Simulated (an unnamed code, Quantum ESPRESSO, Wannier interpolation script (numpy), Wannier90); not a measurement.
# ZrBr: intrinsic spin Hall effect

Wanted: a Wannier model of ZrBr with spin–orbit coupling and its spin Hall conductivity.

Calculated with the unnamed code; PBEsol, plane waves, spinors with spin–orbit coupling; Wannier interpolation.

**1. Starting point**

It takes space group P-3m1 (No. 164, trigonal). Conventional cell: a = 3.454 Å, b = 3.454 Å, c = 9.989 Å, α = 90.00°, β = 90.00°, γ = 120.00°. Zr has 3 Br at 2.78 Å nearest. Nearest to Br lie 3 Zr at 2.78 Å. Farther neighbours and most contacts between anions are not listed.

The cell is taken from the Materials Project. The cell comes from a database of computed structures and need not be a phase that has been made.

**2. SCF on spinors**

Without spin–orbit coupling the spin Hall conductivity of a non-magnetic crystal vanishes, so the run uses two-component states. It also sets the energy scale for the windows of the Wannier step. A path through the zone is solved too, as a test for the model.

input.yaml

```yaml
crystal:
  lattice:
    - [3.4543871541, 0.0, 0.0]
    - [-1.7271935771, 2.99158703, 0.0]
    - [0.0, 0.0, 9.98886383]
  atoms:
    - { symbol: Zr, position: [0.66666667, 0.33333333, 0.6234827] }
    - { symbol: Zr, position: [0.33333333, 0.66666667, 0.3765173] }
    - { symbol: Br, position: [0.66666667, 0.33333333, 0.18258149] }
    - { symbol: Br, position: [0.33333333, 0.66666667, 0.81741851] }
kpoints:
  mp_grid: { grid: [6, 6, 2] }
  band_path:
    path:
      - [0.0, 0.0, 0.0]
      - [0.5, 0.0, 0.0]
      - [0.3333333333, 0.3333333333, 0.0]
      - [0.0, 0.0, 0.0]
      - [0.0, 0.0, 0.5]
      - [0.5, 0.0, 0.5]
    npoints: 15
scf:
  occupations: { method: fermi_dirac, width: 0.05 }
  n_extra_bands: 20
  max_iter: 120
hamiltonian:
  xc: pbesol
magnetization:
  noncollinear: true
  spin_orbit: true
output:
  write_bands: true
  eigenvalues: true
checkpoint:
  write: ck
```

Started as:

```
$ dft run input.yaml --threads 4 --pin off --max-ram 9216MiB --backend cpu --events-out ev --progress --plain --runs-dir out
```

Numbers of over 12 decimals in the logs are rounded to 6 here.

The log of the run:

```text
scf.n_extra_bands = 20 over 38 filled bands (N_el = 38.0): the run solves 58 bands
Engine: dft, aarch64-unknown-linux-gnu
Pseudopotentials: kind: paw_fr
Pseudopotential: Zr, paw_fr, valence charge 12, recommended cutoff 420 eV (normal), Zr.paw#standard-fr
Pseudopotential: Br, paw_fr, valence charge 7, recommended cutoff 420 eV (normal), Br.paw#standard-fr
Functional definition: PBEsol
  exchange = pbesol_x
  correlation = pbesol_c
non-collinear run that drives no moment, with spin-orbit: no starting moment large enough to seed its density (crystal.atoms[].spin), no starting occupations that ask for one, no magnetisation constraint and no magnetic field, so the semilocal B_xc is pinned to zero
Crystal: 4 atoms, lattice volume = 103.226 Å³
Basis set: ecut = 420 eV, 2025 PW (Γ)
Bands: 58, of which v1, the nominal top of the filled ones, is band 38 counted from 1 (37 counted from 0)
Symmetry: 12 space group operations + 12 with time reversal
Magnetic group: BNS 164.86 (UNI 1316), of the structure as read, at distance tolerance 4.7e-5 Å
k-points: 14 of 72
Projection manifold: j_resolved (fully-relativistic pseudo-atomic orbitals)
Non-local potential: Zr, projectors of the file, l = 0: 3, l = 1: 4, l = 2: 4, l = 3: 4
Non-local potential: Br, projectors of the file, l = 0: 2, l = 1: 4, l = 2: 4
PAW form: soft (Blöchl's): semilocal exchange-correlation on the pseudo side does not see the compensation charge
PAW frozen core: Zr, regenerated for the run's functional, and the local potential with it (the file was generated under x = pbe(κ = 0.804, μ = 0.219515), c = pbe(β = 0.066725))
PAW frozen core: Br, regenerated for the run's functional, and the local potential with it (the file was generated under x = pbe(κ = 0.804, μ = 0.219515), c = pbe(β = 0.066725))
PAW one-centre angular grid: Zr, 590 points (default); XC on 64 Gauss nodes
PAW one-centre angular grid: Br, 110 points (default); XC on 64 Gauss nodes
Initial density: superposition of atomic densities (chi_scale 0.1, normalization cell, long waves of neutral atoms (reshape's long-wave potential 2.48 eV rms, cloud 2.95 Å wide))
Initial wavefunctions: pseudopotential atomic-orbital guess
Functional: x = pbesol(κ = 0.804, μ = 0.123457), c = pbesol(β = 0.046)
SCF iter   1: F=—  HF=-13756.643247 eV  |F-HF|=—  |Δ(HF+E_count)|=         —  Δρ=1.77e-1  dr2=3.22e2  dr2_m=0.00e0 (ungated)  ethr=3.10e-3  |M|=0.00e0 ∫|m|=0.00e0 μB  |m|>n=0.0e0 m-floor=0.0e0 τ_xc=0.0e0  β_m=0.30  ⟨swp⟩=8.4  Hψ=2561  notcnv=0  defer=36
preconditioner: auto → Kerker (q_TF=auto, 2.310 Å⁻¹)  [metal: Δε(μ)=0.074 eV  Ē_g=7.120 eV  σ=0.050 eV  W_gap=0.35  n_scr=24 (ndim 8)  ℏωp=17.1 eV  f_vac=0.072  D(μ)=6.18/eV (n_scr^D=64)]
spin=Noncollinear: Kerker preconditioning applied to the charge; magnetization (m_x, m_y, m_z) channels mix plain (no charge-response kernel on spin).
SCF iter   2: F=—  HF=-13742.287316 eV  |F-HF|=—  |Δ(HF+E_count)|=    1.44e1  Δρ=5.97e-2  dr2=5.54e1  dr2_m=0.00e0 (ungated)  ethr=3.10e-3  |M|=0.00e0 ∫|m|=0.00e0 μB  |m|>n=0.0e0 m-floor=0.0e0 τ_xc=0.0e0  β_m=0.37  ⟨swp⟩=3.9  Hψ=961  notcnv=0  defer=160
preconditioner: auto → Resta (q_TF=auto, 2.310 Å⁻¹)  ε∞=5.8  [insulator: Δε(μ)=0.116 eV  Ē_g=7.832 eV  σ=0.050 eV  W_gap=0.52  n_scr=24 (ndim 8)  ℏωp=17.1 eV  f_vac=0.022  D(μ)=2.55/eV (n_scr^D=12)  ε∞_Penn≈5.8]
spin=Noncollinear: Resta preconditioning applied to the charge; magnetization (m_x, m_y, m_z) channels mix plain (no charge-response kernel on spin).
SCF iter   3: F=—  HF=-13738.318398 eV  |F-HF|=—  |Δ(HF+E_count)|=    3.97e0  Δρ=2.64e-2  dr2=1.06e1  dr2_m=0.00e0 (ungated)  ethr=3.10e-3  |M|=0.00e0 ∫|m|=0.00e0 μB  |m|>n=0.0e0 m-floor=0.0e0 τ_xc=0.0e0  β_m=0.66  ⟨swp⟩=3.1  Hψ=700  notcnv=0  defer=150
SCF iter   4: F=—  HF=-13736.552636 eV  |F-HF|=—  |Δ(HF+E_count)|=    1.77e0  Δρ=1.06e-2  dr2=1.87e-1  dr2_m=0.00e0 (ungated)  ethr=3.10e-3  |M|=0.00e0 ∫|m|=0.00e0 μB  |m|>n=0.0e0 m-floor=0.0e0 τ_xc=0.0e0  β_m=0.76  ⟨swp⟩=3.9  Hψ=787  notcnv=0  defer=122
SCF iter   5: F=—  HF=-13736.525628 eV  |F-HF|=—  |Δ(HF+E_count)|=   2.70e-2  Δρ=3.96e-3  dr2=3.11e-2  dr2_m=0.00e0 (ungated)  ethr=4.93e-4  |M|=0.00e0 ∫|m|=0.00e0 μB  |m|>n=0.0e0 m-floor=0.0e0 τ_xc=0.0e0  β_m=0.87  ⟨swp⟩=2.5  Hψ=710  notcnv=0  defer=122
SCF iter   6: F=—  HF=-13736.530160 eV  |F-HF|=—  |Δ(HF+E_count)|=   4.53e-3  Δρ=1.19e-3  dr2=5.30e-3  dr2_m=0.00e0 (ungated)  ethr=8.19e-5  |M|=0.00e0 ∫|m|=0.00e0 μB  |m|>n=0.0e0 m-floor=0.0e0 τ_xc=0.0e0  β_m=0.93  ⟨swp⟩=2.1  Hψ=486  notcnv=0  defer=122
SCF iter   7: F=—  HF=-13736.531595 eV  |F-HF|=—  |Δ(HF+E_count)|=   1.44e-3  Δρ=5.71e-4  dr2=2.02e-3  dr2_m=0.00e0 (ungated)  ethr=1.40e-5  |M|=0.00e0 ∫|m|=0.00e0 μB  |m|>n=0.0e0 m-floor=0.0e0 τ_xc=0.0e0  β_m=0.97  ⟨swp⟩=2.0  Hψ=423  notcnv=0  defer=122
SCF iter   8: F=—  HF=-13736.531571 eV  |F-HF|=—  |Δ(HF+E_count)|=   2.41e-5  Δρ=2.72e-4  dr2=5.97e-4  dr2_m=0.00e0 (ungated)  ethr=5.31e-6  |M|=0.00e0 ∫|m|=0.00e0 μB  |m|>n=0.0e0 m-floor=0.0e0 τ_xc=0.0e0  β_m=0.98  ⟨swp⟩=1.6  Hψ=397  notcnv=0  defer=122
SCF iter   9: F=—  HF=-13736.531494 eV  |F-HF|=—  |Δ(HF+E_count)|=   7.73e-5  Δρ=1.34e-4  dr2=1.36e-4  dr2_m=0.00e0 (ungated)  ethr=1.57e-6  |M|=0.00e0 ∫|m|=0.00e0 μB  |m|>n=0.0e0 m-floor=0.0e0 τ_xc=0.0e0  β_m=0.99  ⟨swp⟩=1.8  Hψ=369  notcnv=0  defer=122
SCF iter  10: F=—  HF=-13736.531470 eV  |F-HF|=—  |Δ(HF+E_count)|=   2.36e-5  Δρ=3.17e-5  dr2=6.72e-6  dr2_m=0.00e0 (ungated)  ethr=3.57e-7  |M|=0.00e0 ∫|m|=0.00e0 μB  |m|>n=0.0e0 m-floor=0.0e0 τ_xc=0.0e0  β_m=1.00  ⟨swp⟩=2.0  Hψ=406  notcnv=0  defer=122
SCF iter  11: F=—  HF=-13736.531448 eV  |F-HF|=—  |Δ(HF+E_count)|=   2.23e-5  Δρ=3.99e-6  dr2=3.95e-8  dr2_m=0.00e0 (ungated)  ethr=2.63e-10  |M|=0.00e0 ∫|m|=0.00e0 μB  |m|>n=0.0e0 m-floor=0.0e0 τ_xc=0.0e0  β_m=1.00  ⟨swp⟩=12.8  Hψ=2461  notcnv=0
SCF iter  12: F=-13736.531448 eV  HF=-13736.531448 eV  |F-HF|=2.75e-10  |Δ(HF+E_count)|=   1.66e-8  Δρ=9.35e-7  dr2=1.50e-9  dr2_m=0.00e0 (ungated)  ethr=1.04e-10  |M|=0.00e0 ∫|m|=0.00e0 μB  |m|>n=0.0e0 m-floor=0.0e0 τ_xc=0.0e0  ⟨swp⟩=1.3  Hψ=970  notcnv=0
SCF 1 converged in 12 iterations: F = -13736.531448 eV  dr2 = 1.50e-9
  greatest PAW one-centre occupation: 0.996 electrons in one spin orbital (limit 2), on the Zr atom at site 1 (counted from 0), in its partial waves of l = 0
NSCF: frozen V_eff on 76 k-points
SCF converged after 12 iterations
Magnetization: |M| = 0.0000 μB,  M = (+0.0000, +0.0000, +0.0000) μB
Absolute magnetization: 0.0000 μB (∫|m|)
  site 0: m = (+0.0000, +0.0000, +0.0000) μB, |m| = 0.0000 μB  (R = 1.15 Å)
  site 1: m = (+0.0000, +0.0000, +0.0000) μB, |m| = 0.0000 μB  (R = 1.15 Å)
  site 2: m = (+0.0000, +0.0000, +0.0000) μB, |m| = 0.0000 μB  (R = 1.15 Å)
  site 3: m = (+0.0000, +0.0000, +0.0000) μB, |m| = 0.0000 μB  (R = 1.15 Å)
Free energy (F): -13736.531448 eV
Harris-Foulkes:  -13736.531448 eV  (|F-HF|=2.75e-10)
Internal energy: -13736.507291 eV  (E = F + TS)
E sigma→0 (E₀):  -13736.519370 eV
Entropy (-TS):   -0.024157 eV (-6.039 meV/atom)
Fermi energy:    9.369749 eV
--- Per-component energies (eV) ---
  E_band       = -296.665299
  E_kinetic    = 930.439735
  E_local      = -2755.712737  (includes V_loc(G=0)·N_el)
  E_nonlocal   = 304.703762
  E_hartree    = 999.085217
  E_xc         = -843.249384
  E_vxc        = -587.534773  (∫ρ·V_xc dr)
  E_paw        = -10208.274800  (= ΣΔE_a)
  E_vpaw       = -186.730993  (= ΣTr[D̂ρ^β])
  E_aug_tail   = 0.000047  (compensation charges beyond the density's cutoff)
  E_ewald      = -2164.017058
  E_core_change = 0.517926  (= ΣΔE_core)
  E_smearing   = -0.024157  (= −TS)
  E_closure    = 0.000000  (closes the sum)
  Σ components = -13736.531448   (vs F -13736.531448, Δ=0.00e0)
--- Band table (eV; the first three rows and the last of 14) ---
  k-point 0: bands = [... 34 lower, 8.0095, 8.0095, 9.9186, 9.9186, 9.9385, 9.9385, 10.1074, 10.1074, ... 16 higher]
  k-point 1: bands = [... 34 lower, 7.6323, 7.6323, 9.9220, 9.9220, 9.9417, 9.9417, 10.1354, 10.1354, ... 16 higher]
  k-point 2: bands = [... 34 lower, 8.2147, 8.2147, 9.3795, 9.3795, 9.5170, 9.5170, 10.1197, 10.1197, ... 16 higher]
  k-point 13: bands = [... 34 lower, 8.5837, 8.5837, 8.6269, 8.6269, 10.1984, 10.1984, 10.2775, 10.2775, ... 16 higher]
```

Elapsed: 23 s, on 4 threads of Arm Neoverse V1, shared host; peak memory 0.92 GiB; 91 s of CPU time.

This step gave:

| Item | Value |
| --- | --- |
| Fermi energy | 9.370 eV |

The run, held to time reversal, converged; its Fermi energy lies at 9.37 eV on this program's zero.

**3. Wannier functions**

The dense sums are done on a tight-binding model made from this coarse mesh. The frozen window covers the Fermi energy, where the model has to be best; the outer window reaches high to give the trial orbitals states to project on.

Trial orbitals: Zr 5s, Zr 4d, Br 4s and Br 4p (40 spinor functions). The windows are counted from the Fermi energy of the run before: outer to 11.2 eV above it, frozen to 2.0 eV.

input.yaml, the sections that differ from step 2:

```yaml
kpoints:
  mp_grid: { grid: [6, 6, 2] }
checkpoint:
  read: ck
output:
  wannier:
    kmesh: [4, 4, 3]
    projections:
      - { species: Zr, l: s, shell: 5 }
      - { species: Zr, l: d, shell: 4 }
      - { species: Br, l: s, shell: 4 }
      - { species: Br, l: p, shell: 4 }
    seedname: w
    disentanglement: { window: [-7.67, 20.57], frozen_window: [-7.67, 11.37] }
# crystal, scf, hamiltonian, magnetization: as in step 2
```

The log of the run:

```text
[...]
Crystal: 4 atoms, lattice volume = 103.226 Å³
Basis set: ecut = 420 eV, 2025 PW (Γ)
Bands: 58, of which v1, the nominal top of the filled ones, is band 38 counted from 1 (37 counted from 0)
Symmetry: 12 space group operations + 12 with time reversal
[...]
k-points: 14 of 72
Projection manifold: j_resolved (fully-relativistic pseudo-atomic orbitals)
[...]
Stability of the state it starts from, as read at its close in the noncollinear treatment: not read negative (Ritz values of 1 − χ₀K, real part plus size of imaginary part, from 0.91 to 0.99, by its mixing steps under the symmetry group of the SCF that read it)
[...]
iter 1 solved again at ethr=1.03e-6 eV; its pass at ethr=3.10e-3 eV (dr2=3.91e-4 eV) is discarded
SCF iter   1: F=—  HF=-13736.531478 eV  |F-HF|=—  |Δ(HF+E_count)|=         —  Δρ=3.20e-6  dr2=5.53e-9  dr2_m=0.00e0 (ungated)  ethr=1.03e-6  |M|=0.00e0 ∫|m|=0.00e0 μB  |m|>n=0.0e0 m-floor=0.0e0 τ_xc=0.0e0  β_m=0.30  ⟨swp⟩=4.4  Hψ=3221  notcnv=0
eigensolver tolerance schedule: the retry pair's looser diagonalisation over-reported the residual by 70711.38 of it (diagonalisation noise at an unbounded share of the residual, at the tolerance the schedule requests for it); recorded, not acted on — ethr = c·dr2/N_el stays at c = 1.0e-1
[...]
SCF iter   2: F=—  HF=-13736.531448 eV  |F-HF|=—  |Δ(HF+E_count)|=   2.96e-5  Δρ=1.26e-6  dr2=1.89e-9  dr2_m=0.00e0 (ungated)  ethr=1.45e-11  |M|=0.00e0 ∫|m|=0.00e0 μB  |m|>n=0.0e0 m-floor=0.0e0 τ_xc=0.0e0  β_m=0.27  ⟨swp⟩=9.4  Hψ=1913  notcnv=0
SCF iter   3: F=-13736.531448 eV  HF=-13736.531448 eV  |F-HF|=2.07e-10  |Δ(HF+E_count)|=  3.64e-11  Δρ=1.02e-6  dr2=1.36e-9  dr2_m=0.00e0 (ungated)  ethr=4.97e-12  |M|=0.00e0 ∫|m|=0.00e0 μB  |m|>n=0.0e0 m-floor=0.0e0 τ_xc=0.0e0  ⟨swp⟩=1.0  Hψ=878  notcnv=0
SCF 1 converged in 3 iterations: F = -13736.531448 eV  dr2 = 1.36e-9
[...]
NSCF: frozen V_eff on 11 k-points
WARN: eigensolver did not converge (k=2): 2 band(s) unlocked after 20 sweeps at ethr=1.22e-12 eV (storage-precision floor; scheduled 1.00e-12 eV) (lowest unlocked band 56, counted from 0; max residual 3.42e-5 eV among the unlocked bands, 3.42e-5 eV over every band; other slots of this pass that fall short are told together in one closing line; warning suppressed until the next SCF loop or pass starts)
WARN: eigensolver did not converge in 7 slots of this pass, the one above among them; of largest residual over every band (k=3): 2 band(s) unlocked (lowest unlocked band 56, counted from 0; max residual 6.89e-5 eV among the unlocked bands, 6.89e-5 eV over every band); of lowest unlocked band (k=2): band 56
the Wannier pass solved 11 of the 48 points of its mesh, and has the states at the others by symmetry: states obtained by the crystal's operations at points that were solved too leave a residual of 3.79e-13 eV (read by the count's bands and the next), within 8.33e-6 eV
[...]
SCF converged after 3 iterations
Magnetization: |M| = 0.0000 μB,  M = (+0.0000, +0.0000, +0.0000) μB
Absolute magnetization: 0.0000 μB (∫|m|)
  site 0: m = (+0.0000, +0.0000, +0.0000) μB, |m| = 0.0000 μB  (R = 1.15 Å)
  site 1: m = (+0.0000, +0.0000, +0.0000) μB, |m| = 0.0000 μB  (R = 1.15 Å)
  site 2: m = (+0.0000, +0.0000, +0.0000) μB, |m| = 0.0000 μB  (R = 1.15 Å)
  site 3: m = (+0.0000, +0.0000, +0.0000) μB, |m| = 0.0000 μB  (R = 1.15 Å)
Free energy (F): -13736.531448 eV
[...]
Internal energy: -13736.507291 eV  (E = F + TS)
E sigma→0 (E₀):  -13736.519370 eV
Entropy (-TS):   -0.024157 eV (-6.039 meV/atom)
Fermi energy:    9.369749 eV
[...]
--- Band table (eV; the first three rows and the last of 14) ---
  k-point 0: bands = [... 34 lower, 8.0095, 8.0095, 9.9186, 9.9186, 9.9385, 9.9385, 10.1074, 10.1074, ... 16 higher]
  k-point 1: bands = [... 34 lower, 7.6323, 7.6323, 9.9220, 9.9220, 9.9417, 9.9417, 10.1354, 10.1354, ... 16 higher]
  k-point 2: bands = [... 34 lower, 8.2147, 8.2147, 9.3795, 9.3795, 9.5170, 9.5170, 10.1197, 10.1197, ... 16 higher]
  k-point 13: bands = [... 34 lower, 8.5838, 8.5838, 8.6269, 8.6269, 10.1984, 10.1984, 10.2775, 10.2775, ... 16 higher]
```

Run time: 20 s. Hardware: 4 threads; peak memory 0.83 GiB; 75 s of CPU time.

The run warns that some states missed the solver's threshold; the test on the path below shows whether that reached the model.

The run wrote the overlaps, projections and energies for the next step.

**4. Berry-phase sums**

Now the model is summed over the zone. Several meshes show the convergence; the finer ones use the symmetry of the state to skip equivalent points.

A script picks the subspace from the projections, lowers the spread by a short descent, and takes spin and orbital operators from the orthonormalised projections. Pairs of states closer than 0.02 eV are damped in the spin and orbital sums (the key broadening serves the optics alone). Meshes are rounded to multiples of the Wannier mesh, and the results are averaged over the point group, which imposes its zeros and equalities. The tops of the windows are set anew from the energies on the Wannier mesh. 

berry.in

```
seed = w
model = projections
fermi_energy = 9.36975
temperature = 100
threads = 4
electrons = 22
meshes = 20 20 15  40 40 30  60 60 45
reduce_mesh = true
outer_window = -7.67 20.28
frozen_window = -7.67 11.37
subspace_iterations = 15
spread_steps = 150
start = atomic
broadening = 0.1
bands_file = bands.tsv
path = 0 0 0  0.5 -0 0  0.33333333 0.33333333 0  0 0 0  0 0 0.5  0.5 -0 0.5
check_window = 1.5
```

Started as:

```
$ python berry.py berry.in
```

The log of the run:

```text
Wannier interpolation of Berry-phase quantities

 bands 76, functions 40, k-points 48 (4 4 3), neighbours 8
 states in the outer window: 54 to 58; frozen: 26 to 30
 subspace: Omega_I = 59.4914 A^2 after 15 iterations; least singular value of the projections 1.90e-01; spread descent 150 steps; share on the trial orbitals 0.9768
 total spread 80.5201 A^2
   n      centre (A)                     spread (A^2)
   1    1.7272    0.9980    5.8510     5.4518
   2    1.7272    0.9981    5.8510     5.4518
   3    0.0000    1.9934    4.1379     5.4518
   4    0.0000    1.9936    4.1379     5.4518
   5    1.7272    0.9973    6.3375     1.9910
   6    1.7272    0.9973    6.3375     1.9910
[...]
sums are averaged over 24 operations of the point group (12 with time reversal)
 Fermi level of the model for 22 electrons at 100 K: 9.4345 eV (+65 meV from the typed one)

 bands on the path within 1.5 eV of the Fermi level: miss against the run's own, r.m.s. 179.8 meV, largest 892 meV (1429 levels)
 model ready after 19 s

 anomalous Hall conductivity at the Fermi level (S/cm)
   mesh            T = 0: yz          zx          xy    |  T: yz          zx          xy       seconds   points summed
   20   20   15          0.0         0.0         0.0  |         0.0         0.0         0.0       5.9      6000
   40   40   30          0.0         0.0         0.0  |         0.0         0.0         0.0       5.4      5568
   60   60   45          0.0         0.0         0.0  |         0.0         0.0         0.0      17.2     16752
 mesh 20 20 15: spin Hall z:xy x:yz y:zx     -53.6       8.3       3.9; orbital    1056.9     436.1    1029.5; Nernst   0.000   0.000   0.000
 mesh 40 40 30: spin Hall z:xy x:yz y:zx      -4.3       7.3       8.0; orbital    1008.5     439.0     939.8; Nernst   0.000   0.000   0.000
 mesh 60 60 45: spin Hall z:xy x:yz y:zx     -27.5       5.8       7.7; orbital    1003.7     439.1     932.7; Nernst   0.000   0.000   0.000
 largest part removed by the averaging on the shifted mesh 20 20 15 (noise of model and mesh): ahc 40, shc 68, ohc 451

 at the Fermi level, T = 100 K: states below 22.005, density of states 3.191 /eV a cell
[...]
plasma energies xx yy zz (eV):    4.731    4.731    0.359
[...]
spin Hall conductivity ((hbar/e) S/cm); rows current, columns field
   x        -4.2        0.0        0.0
             0.0        4.2        5.8
             0.0       -7.7        0.0
   y         0.0        4.2       -5.8
             4.2        0.0        0.0
             7.7        0.0        0.0
   z         0.0      -27.5        0.0
            27.5        0.0        0.0
             0.0        0.0        0.0
 orbital (atom-centred) Hall conductivity ((hbar/e) S/cm); rows current, columns field
   x       452.0        0.0        0.0
             0.0     -452.0      439.1
             0.0     -932.7        0.0
   y         0.0     -452.0     -439.1
          -452.0        0.0        0.0
           932.7        0.0        0.0
   z         0.0     1003.7        0.0
         -1003.7        0.0        0.0
             0.0        0.0        0.0
[...]
done after 47 s
```

Wall time 48 s (4 threads); peak memory 0.38 GiB.

The model misses the run's bands near the Fermi energy by more than 50 meV r.m.s. or 400 meV, so its sums are not taken as properties.

Read from the output:

- least singular value of the projections: 0.1902
- miss along the path near the Fermi energy, r.m.s.: 0.1798 eV
- miss along the path near the Fermi energy, largest: 0.8925 eV

(Part 1 of 2 ends here.)

[Logs and program files are shortened in this print: banners, set-up blocks, solver, clock and traceback lines can be left out without a mark of their own.]

[Logs are printed without paths, hosts, clocks, repeated set-up lines and the standing remarks that a program may print on its own settings, such as how far it seeks lower states.]

[Hosts, paths, dates, database ids (printed as entryN), source tags and the programs' standing remarks are cut or masked in the printed files.]

[Where a cell is said to come from a database of computed structures, the database is the Materials Project.]

[Lattice constants of own cells that a recipe calls measured were typed without a cited source.]

[This study's Quantum ESPRESSO runs used version 7.5.]
